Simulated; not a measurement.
# Angle-resolved view of monolayer SrPb2N2, part 4 of 4

Wanted: the bands by layer, the work function or ionisation potential, and valence spectra of monolayer SrPb2N2.

DFT, PBEsol, plane-wave PAW, default files, scalar-relativistic (the session's first sound run).

So far, gap on the k-mesh (eV): step 3 (relaxing the atoms, PBEsol) 1.65; step 4 (bands by layer, PBEsol) 1.61; step 5 (with spin–orbit coupling, PBEsol spin-orbit) 1.55.

## (6) With RPBE

This step: DFT, RPBE, plane-wave PAW, default files, scalar-relativistic.

The run is repeated with RPBE on the same cell, to see how much the levels hang on the functional.

input.yaml

```yaml
crystal:
  lattice:
    - [3.5088868332, 0.0, 0.0]
    - [-1.7544434166, 3.0387851366, 0.0]
    - [0.0, 0.0, 20.807360457]
  atoms:
    - { symbol: Pb, position: [0.3333333333, 0.6666666667, 0.6383018325] }
    - { symbol: "N", position: [0.6666666667, 0.3333333333, 0.5768614516] }
    - { symbol: Sr, position: [0.0, 0.0, 0.5] }
    - { symbol: "N", position: [0.3333333333, 0.6666666667, 0.4231385484] }
    - { symbol: Pb, position: [0.6666666667, 0.3333333333, 0.3616981675] }
kpoints:
  mp_grid: { grid: [12, 12, 1] }
scf:
  occupations: { method: fermi_dirac, width: 0.02 }
  n_extra_bands: 8
hamiltonian:
  xc: rpbe
  pseudopotentials: { kind: paw }
output:
  forces: true
  write_potential: true
  volumetric_format: []
  eigenstates:
    kpoints:
      - [0.33333333, 0.33333333, 0.0]
      - [0.31666667, 0.31666667, 0.0]
      - [0.3, 0.3, 0.0]
      - [0.28333333, 0.28333333, 0.0]
      - [0.26666667, 0.26666667, 0.0]
      - [0.25, 0.25, 0.0]
      # [... 40 more points ...]
      - [0.36666667, 0.26666667, 0.0]
      - [0.35, 0.3, 0.0]
    e_range: [-8.0, 6.0]
    unfold:
      supercell_matrix: [[1, 0, 0], [0, 1, 0], [0, 0, 1]]
      layers:
        axis: 3
        edges: [0.16821, 0.449864, 0.460722, 0.539278, 0.550136, 0.83179]
```

Started as:

```
> dft run input.yaml --threads 2 --pin off --max-ram 4096MiB --backend cpu --events-out ev --progress --plain --runs-dir out
```

Numbers of over 12 decimals in the logs are rounded to 6 here.

What it wrote:

```text
[...]
Crystal: 5 atoms, lattice volume = 221.864 Å³
Basis set: ecut = 420 eV, 4299 PW (Γ), exchange–correlation on 48×48×288 points (8 copies of the dense FFT grid, shifted against one another)
Bands: 32, of which v1, the nominal top of the filled ones, is band 24 counted from 1 (23 counted from 0)
Symmetry: 12 space group operations
[...]
k-points: 19 of 144
[...]
SCF iter   1: F=—  HF=-28165.608003 eV  |F-HF|=—  |Δ(HF+E_count)|=         —  Δρ=3.39e-3  dr2=1.49e-1  ethr=1.77e-3  ⟨swp⟩=11.3  Hψ=4122  notcnv=0  defer=1
[...]
SCF iter   8: F=-28165.588234 eV  HF=-28165.588234 eV  |F-HF|=8.86e-9  |Δ(HF+E_count)|=   1.23e-7  Δρ=1.20e-6  dr2=1.57e-8  ethr=2.08e-10  ⟨swp⟩=19.9  Hψ=6054  notcnv=0
SCF 1 converged in 8 iterations: F = -28165.588234 eV  dr2 = 1.57e-8
[...]
SCF converged after 8 iterations
Free energy (F): -28165.588234 eV
[...]
Internal energy: -28165.588234 eV  (E = F + TS)
E sigma→0 (E₀):  -28165.588234 eV
Fermi energy:    2.791862 eV
[...]
--- Forces (eV/Å), atoms counted from 1 ---
  atom   1  Pb     0.00000000     0.00000000     0.69536406
  atom   2  N     -0.00000000     0.00000000    -0.06082053
  atom   3  Sr     0.00000000    -0.00000000     0.00000000
  atom   4  N      0.00000000    -0.00000000     0.06082053
  atom   5  Pb    -0.00000000    -0.00000000    -0.69536406
  max |Σ_I F_I| component: 4.63e-18 eV/Å
--- Band table (eV; the first three rows and the last of 19) ---
  k-point 0: bands = [... 20 lower, 1.0325, 1.6069, 1.6069, 1.8958, 3.6009, 4.1941, 6.0725, 6.4267, ... 4 higher]
  k-point 1: bands = [... 20 lower, 1.0033, 1.2771, 1.5303, 1.9450, 4.0076, 4.3079, 6.2064, 6.5168, ... 4 higher]
  k-point 2: bands = [... 20 lower, 0.9034, 1.1926, 1.3449, 1.8213, 4.5500, 4.8593, 6.4412, 6.6602, ... 4 higher]
  k-point 18: bands = [... 20 lower, 0.0226, 0.0226, 1.2094, 1.2094, 4.7037, 4.9623, 5.8384, 5.8384, ... 4 higher]
```

Elapsed: 4 s, on 2 threads of AMD EPYC 9R45, shared host; peak memory 0.56 GiB.

Numbers from this step:

| Quantity | Value |
| --- | --- |
| free energy | -28165.5882 eV |
| Fermi energy | 2.792 eV |
| gap on the k-mesh | 1.656 eV |
| ionisation potential, upper face | 4.538 eV |
| upper vacuum level less the lowest empty level (Kohn–Sham affinity) | 2.882 eV |
| ionisation potential, lower face | 4.538 eV |

A(k,E), total over k along the path and E. Zero: valence-band maximum.

Ten even steps from '_' (0.02 eV⁻¹) to '@' (4.40 eV⁻¹), each cell a mean:
```
**==--====::--==####++==--==++**++==++::__..--====**++--==**
__::==%%##****@@@@**==------==++%%**--..--++==--::--++==--..
__::++++**%%%%**==++**++++++**++======++--__________..++--__
**++::____..::..______..::..______::==------::..::--::..==**
::..::--++**++**--______________::====::____..::..______..::
==++++--..______--**::______::====::::====::______::==****==
__________________..====--====::________::==******++::______
______________________..--..________________________________
____________________________________________________________
____________________..........______________________________
____....::==++++==--++%%@@%%**++====----------------::______
******++==::::--%%@@%%%%####%%%%%%####****++--::::--==******
__....::--==**##++****======****++==========****##++--::....
******==========--..__________..------::......::::--====++**
----==**##++--..__________________::----++++==----======----
----::__________________________________....----------------
____________________________________________________________
____________________________________________________________
____________________________________________________________
____________________________________________________________
____________________________________________________________
++====++++++++++++==----------==++++++++++------------==++++
```
Columns: k along the path (Å⁻¹) from 0 to 2.82; rows upwards: E (eV) from -6.85 to 5.81.

Peaks of A(k,E) at the labelled points: for each region the eleven nearest the zero at most, each over 6 % of that point's highest, and the highest may be left out; weight and spread sum the levels within three half widths or 0.3 eV, so near peaks share levels. Peaks of the spectral function, the first 40 of 79 rows:

```csv
point,weight on,E (eV),A (1/eV),weight near the peak,rms spread of levels (eV)
K,total,-3.25,4.088,1,0
K,total,-2.63,4.164,1,0
K,total,-1.91,7.959,2,0
K,total,-0.73,8.007,2,0
K,total,2.77,4.365,2,0.129
K,total,3.01,4.371,2,0.129
K,total,3.89,7.991,2,0
K,total,5.51,8.029,2,0
K,top,-3.25,1.918,0.47,0
K,top,-2.63,1.953,0.471,0
K,top,-1.91,3.032,0.76,0
K,top,-0.73,3.523,0.881,0
K,top,2.77,2.046,0.947,0.129
K,top,3.01,2.082,0.947,0.129
K,top,3.89,3.435,0.86,0
K,top,5.51,2.68,0.667,0
K,middle,-2.63,0.178,0.04,0
K,middle,-1.91,1.181,0.299,0
K,middle,-0.73,0.615,0.153,0
K,middle,2.77,0.161,0.058,0.124
K,middle,3.89,0.963,0.241,0
K,middle,5.51,2.203,0.549,0
Γ,total,-1.31,4.292,1,0
Γ,total,-0.91,8.3,2,0
Γ,total,-0.33,8.412,3,0.136
Γ,total,-0.05,4.655,3,0.136
Γ,total,1.65,4.045,1,0
Γ,total,2.25,4.089,1,0
Γ,total,4.13,4.257,1,0
Γ,total,4.49,4.351,1,0
Γ,total,4.89,4.233,1,0
Γ,total,5.63,4.267,1,0
Γ,top,-1.31,1.38,0.311,0
Γ,top,-0.91,3.495,0.845,0
Γ,top,-0.33,3.888,1.338,0.133
Γ,top,-0.05,1.928,1.338,0.133
Γ,top,1.65,1.861,0.461,0
Γ,top,2.25,1.875,0.46,0
Γ,top,4.13,0.925,0.213,0
Γ,top,4.49,1.252,0.295,0
```

From the valence-band maximum. Planar mean, electrostatic potential against z:

```csv
z (Å),"planar mean, electrostatic potential (eV)"
0,4.54
1,4.54
2,4.54
3,4.54
4,4.53
5,4.45
6,3.44
7,-7.95
8,-8.95
9,-3.83
10,-12.3
11,-6.59
12,-4.94
13,-10.3
14,-4.75
15,3.86
16,4.48
17,4.53
18,4.54
19,4.54
20,4.54
```

Levels are drawn here with a half width of 0.08 eV, so heights of A(k,E) don't compare between steps with other widths.

The two runs compared:

```csv
quantity,this run,base run,difference
"ionisation potential, upper face (eV)",4.5378,4.7573,-0.220
upper vacuum level less the lowest empty level (Kohn–Sham affinity) (eV),2.8818,3.1518,-0.27
gap on the k-mesh (eV),1.6559,1.6054,0.0505
```

The two runs differ clearly in the upper vacuum level less the lowest empty level (Kohn–Sham affinity): 2.88 eV against 3.15 eV.

## (7) Constant-energy maps

This step: DFT, PBEsol, plane-wave PAW, default files, scalar-relativistic.

Analysers record intensity over the zone at fixed energy, so the same weights are taken on a square grid of wave vectors.

input.yaml, the sections that differ from step 6:

```yaml
hamiltonian:
  xc: pbesol
  pseudopotentials: { kind: paw }
output:
  forces: true
  write_potential: true
  volumetric_format: []
  eigenstates:
    kpoints:
      - [0.2985784, -0.2567381, 0.0]
      - [0.3687206, -0.2918092, 0.0]
      - [0.4388627, -0.3268803, 0.0]
      - [-0.4909951, -0.3619514, 0.0]
      - [-0.420853, -0.3970224, 0.0]
      - [-0.3507108, -0.4320935, 0.0]
      # [... 114 more points ...]
      - [-0.0701422, 0.0350711, 0.0]
      - [0.0, 0.0, 0.0]
    e_range: [-3.0, 1.5]
    unfold:
      supercell_matrix: [[1, 0, 0], [0, 1, 0], [0, 0, 1]]
      layers:
        axis: 3
        edges: [0.16821, 0.449864, 0.460722, 0.539278, 0.550136, 0.83179]
# crystal, kpoints, scf: as in step 6
```

What it wrote:

```text
[...]
Crystal: 5 atoms, lattice volume = 221.864 Å³
Basis set: ecut = 420 eV, 4299 PW (Γ), exchange–correlation on 48×48×288 points (8 copies of the dense FFT grid, shifted against one another)
Bands: 32, of which v1, the nominal top of the filled ones, is band 24 counted from 1 (23 counted from 0)
Symmetry: 12 space group operations
[...]
k-points: 19 of 144
[...]
SCF iter   1: F=—  HF=-27759.895373 eV  |F-HF|=—  |Δ(HF+E_count)|=         —  Δρ=7.45e-3  dr2=1.94e-1  ethr=1.77e-3  ⟨swp⟩=11.5  Hψ=4193  notcnv=0  defer=1
[...]
SCF iter   7: F=-27759.848191 eV  HF=-27759.848191 eV  |F-HF|=4.48e-8  |Δ(HF+E_count)|=   1.92e-6  Δρ=6.40e-6  dr2=7.90e-8  ethr=2.08e-10  ⟨swp⟩=20.4  Hψ=6832  notcnv=0
SCF 1 converged in 7 iterations: F = -27759.848191 eV  dr2 = 7.90e-8
[...]
SCF converged after 7 iterations
Free energy (F): -27759.848191 eV
[...]
Internal energy: -27759.848191 eV  (E = F + TS)
E sigma→0 (E₀):  -27759.848191 eV
Fermi energy:    2.515737 eV
[...]
--- Forces (eV/Å), atoms counted from 1 ---
  atom   1  Pb     0.00000000     0.00000000     0.11330778
  atom   2  N     -0.00000000     0.00000000     0.01065854
  atom   3  Sr    -0.00000000     0.00000000     0.00000000
  atom   4  N      0.00000000    -0.00000000    -0.01065854
  atom   5  Pb    -0.00000000     0.00000000    -0.11330778
  max |Σ_I F_I| component: 4.63e-18 eV/Å
--- Band table (eV; the first three rows and the last of 19) ---
  k-point 0: bands = [... 20 lower, 0.7613, 1.3470, 1.3470, 1.6422, 3.2996, 3.9130, 6.0887, 6.5070, ... 4 higher]
  k-point 1: bands = [... 20 lower, 0.7323, 1.0045, 1.2687, 1.6942, 3.7234, 4.0314, 6.2072, 6.5479, ... 4 higher]
  k-point 2: bands = [... 20 lower, 0.6319, 0.9067, 1.0799, 1.5668, 4.2734, 4.6096, 6.1761, 6.6678, ... 4 higher]
  k-point 18: bands = [... 20 lower, -0.2559, -0.2559, 0.9450, 0.9450, 4.3698, 4.6453, 5.5042, 5.5042, ... 4 higher]
```

Elapsed: 6 s, on 2 threads; peak memory 0.77 GiB.

Numbers from this step:

```
free energy                                                         : -27759.8482 eV
Fermi energy                                                        : 2.516 eV
gap on the k-mesh                                                   : 1.605 eV
ionisation potential, upper face                                    : 4.757 eV
upper vacuum level less the lowest empty level (Kohn–Sham affinity) : 3.152 eV
ionisation potential, lower face                                    : 4.757 eV
```

A(k, E = -0.30 eV), top over kx and ky. Zero: valence-band maximum; centre [0, 0, 0]; axes [1, 0, 0], [0, 1, 0].

Ten even steps from '0' (0.11 eV⁻¹) to '9' (2.97 eV⁻¹):
```
342000001444100000243
530000000333000000035
410000000343000000014
451000000232000000154
343100002555200001343
353321103323301123353
533434533545335434335
002334353111353433200
000143341010143341000
000025511232115520000
000001510393015100000
000025511232115520000
000143341010143341000
002334353111353433200
533434533545335434335
353321103323301123353
343100002555200001343
451000000232000000154
410000000343000000014
530000000333000000035
342000001444100000243
```
Columns: kx (Å⁻¹) from -1.26 to 1.26; rows upwards: ky (Å⁻¹) from -1.26 to 1.26.

A(k, E = -0.80 eV), top over kx and ky. Zero: valence-band maximum; centre [0, 0, 0]; axes [1, 0, 0], [0, 1, 0].

Values in eV⁻¹, 12 rows by 16 columns, each cell a mean:
```
1.00 1.14 1.20 1.64 2.07 1.39 1.00 0.60 0.60 1.00 1.39 2.07 1.64 1.20 1.14 1.00
0.38 0.49 0.83 2.16 2.46 1.94 0.82 0.27 0.27 0.82 1.94 2.46 2.16 0.83 0.49 0.38
1.48 1.07 0.73 1.11 1.61 0.80 1.05 1.04 1.04 1.05 0.80 1.61 1.11 0.73 1.07 1.48
1.35 0.54 0.22 0.48 1.23 0.54 0.40 1.45 1.45 0.40 0.54 1.23 0.48 0.22 0.54 1.35
1.04 0.95 0.56 0.99 1.53 1.47 1.28 1.72 1.72 1.28 1.47 1.53 0.99 0.56 0.95 1.04
2.18 2.12 1.03 0.69 0.62 1.58 1.80 1.10 1.10 1.80 1.58 0.62 0.69 1.03 2.12 2.18
2.18 2.12 1.03 0.69 0.62 1.58 1.80 1.10 1.10 1.80 1.58 0.62 0.69 1.03 2.12 2.18
1.04 0.95 0.56 0.99 1.53 1.47 1.28 1.72 1.72 1.28 1.47 1.53 0.99 0.56 0.95 1.04
1.35 0.54 0.22 0.48 1.23 0.54 0.40 1.45 1.45 0.40 0.54 1.23 0.48 0.22 0.54 1.35
1.48 1.07 0.73 1.11 1.61 0.80 1.05 1.04 1.04 1.05 0.80 1.61 1.11 0.73 1.07 1.48
0.38 0.49 0.83 2.16 2.46 1.94 0.82 0.27 0.27 0.82 1.94 2.46 2.16 0.83 0.49 0.38
1.00 1.14 1.20 1.64 2.07 1.39 1.00 0.60 0.60 1.00 1.39 2.07 1.64 1.20 1.14 1.00
```
Columns: kx (Å⁻¹) from -1.26 to 1.26; rows upwards: ky (Å⁻¹) from -1.26 to 1.26.

Levels are drawn here with a half width of 0.08 eV, so heights of A(k,E) don't compare between steps with other widths.

In the map at -0.30 eV the intensity peaks 0.00 Å⁻¹ from the map's centre (the map runs past the first zone), and 45 % of the points pass 30 % of that peak; the grid step of 0.13 Å⁻¹ is coarse against sharp contours.

## (8) Another try

In this try the input is made faulty on purpose, to show what that does.

This step: DFT, PBEsol, plane-wave PAW, default files, scalar-relativistic; changed: kpoints.mp_grid.grid = [1, 1, 1], scf.max_iter = 80.

input.yaml, the sections that differ from step 7:

```yaml
kpoints:
  mp_grid: { grid: [1, 1, 1] }
scf:
  occupations: { method: fermi_dirac, width: 0.02 }
  n_extra_bands: 8
  max_iter: 80
output:
  forces: true
  write_potential: true
  volumetric_format: []
  dos:
    projected: true
    de: 0.05
    e_range: [-30, 12]
    method: { smearing: { sigma: 0.12, scheme: gaussian } }
# crystal, hamiltonian: as in step 7
```

What it wrote:

```text
[...]
Crystal: 5 atoms, lattice volume = 221.864 Å³
Basis set: ecut = 420 eV, 4299 PW (Γ), exchange–correlation on 48×48×288 points (8 copies of the dense FFT grid, shifted against one another)
Bands: 32, of which v1, the nominal top of the filled ones, is band 24 counted from 1 (23 counted from 0)
Symmetry: 12 space group operations
[...]
k-points: 1
[...]
SCF iter   1: F=—  HF=-27753.237728 eV  |F-HF|=—  |Δ(HF+E_count)|=         —  Δρ=5.25e-2  dr2=1.39e1  ethr=1.77e-3  ⟨swp⟩=14.0  Hψ=225  notcnv=0
[...]
SCF iter  12: F=-27750.234451 eV  HF=-27750.234451 eV  |F-HF|=5.35e-8  |Δ(HF+E_count)|=   5.83e-7  Δρ=3.48e-6  dr2=2.66e-8  ethr=2.08e-10  ⟨swp⟩=19.0  Hψ=338  notcnv=0
SCF 1 converged in 12 iterations: F = -27750.234451 eV  dr2 = 2.66e-8
[...]
SCF converged after 12 iterations
Free energy (F): -27750.234451 eV
[...]
Internal energy: -27750.234451 eV  (E = F + TS)
E sigma→0 (E₀):  -27750.234451 eV
Entropy (-TS):   -0.000000 eV (-0.000 meV/atom)
Fermi energy:    2.175935 eV
[...]
--- Forces (eV/Å), atoms counted from 1 ---
  atom   1  Pb     0.00000000    -0.00000000     3.21982804
  atom   2  N     -0.00000000     0.00000000    -5.61660273
  atom   3  Sr     0.00000000     0.00000000     0.00000000
  atom   4  N      0.00000000    -0.00000000     5.61660273
  atom   5  Pb    -0.00000000     0.00000000    -3.21982804
  max |Σ_I F_I| component: 3.66e-26 eV/Å
--- Band table (eV) ---
  k-point 0: bands = [... 20 lower, 1.3271, 1.5624, 1.8647, 1.8647, 2.4733, 3.2416, 6.1640, 6.5966, ... 4 higher]
```

The job ended after 0.48 s (2 threads; peak memory 0.42 GiB).

Residual by cycle:

cycle, log10 residual and a bar from the least value:
```
        1        1.1 ############################
        2        1.7 ##############################
        3        0.9 ###########################
        4        0.1 #########################
        5       -1.4 ####################
        6       -1.1 #####################
        7       -2.3 #################
        8       -2.3 #################
        9       -3.4 ##############
       10       -4.5 ##########
       11       -6.0 #####
       12       -7.6
```

The run finished. A setting was moved off its sound value on purpose, so it serves as a test and not as the result.

The fault put into the input: one k-point for a small cell (kpoints.mp_grid.grid = [1, 1, 1]).

The two runs compared:

```csv
quantity,this run,sound run,difference
free energy (eV),-27750.23,-27759.85,9.61
energy at zero smearing (eV),-27750.23,-27759.85,9.61
Fermi energy (eV),2.1759,2.5157,-0.340
share of occupied states in no projected shell (of the occupied states in the window),0.012,0.0089,0.00310
```

## (9) What came out

```yaml
ionisation_potential: 4.76 eV
electron_affinity_kohn_sham: 3.15 eV
```

The valence top of monolayer SrPb2N2 lies 4.76 eV below the vacuum and the lowest empty level 3.15 eV without spin–orbit coupling (4.87 and 3.31 eV with it). The gap on the path is indirect, from a point between K and Γ to Γ; with spin–orbit coupling it is nearly direct (the least direct gap, at Γ, is within 0.03 eV), 1.55 eV. The scalar-relativistic gap is 1.29 eV wider than in the crystal as given, the usual direction, since the bands that disperse along the stacking narrow in few sheets; relaxation of the sheet may add to it. At 1486.7 eV the valence spectrum has its highest listed peaks within 13 eV at 0.7 eV (mixed, Pb 6p leading), 6.9 eV (Pb 6s) and 12.0 eV (mixed, Pb 5d leading), and the deeper Pb 5d line at 15.7 eV is higher still (without the spin–orbit splitting that a measurement shows). The shell named is the one with most of the intensity, cross sections included, not always the one with most states there. With spin-orbit coupling on, the ionisation potential moves from 4.76 to 4.87 eV. With RPBE, the ionisation potential moves from 4.76 to 4.54 eV. The structure comes from a computed Materials Project entry, not from a measurement. Semilocal functionals put filled localised shells such as Pb 5d too near the top of the filled states. The affinity uses the Kohn–Sham gap, which is too small, so the true affinity is lower and the true ionisation potential usually higher.

[Logs are printed without paths, hosts, clocks, repeated set-up lines and the standing remarks that a program may print on its own settings, such as how far it seeks lower states.]

[Hosts, paths, dates, database ids (printed as entryN), source tags and the programs' standing remarks are cut or masked in the printed files.]

[Maps of the electrostatic potential energy from the program leave out the sawtooth potential of an applied field or a dipole correction, so their vacuum need not be flat; work functions include it.]
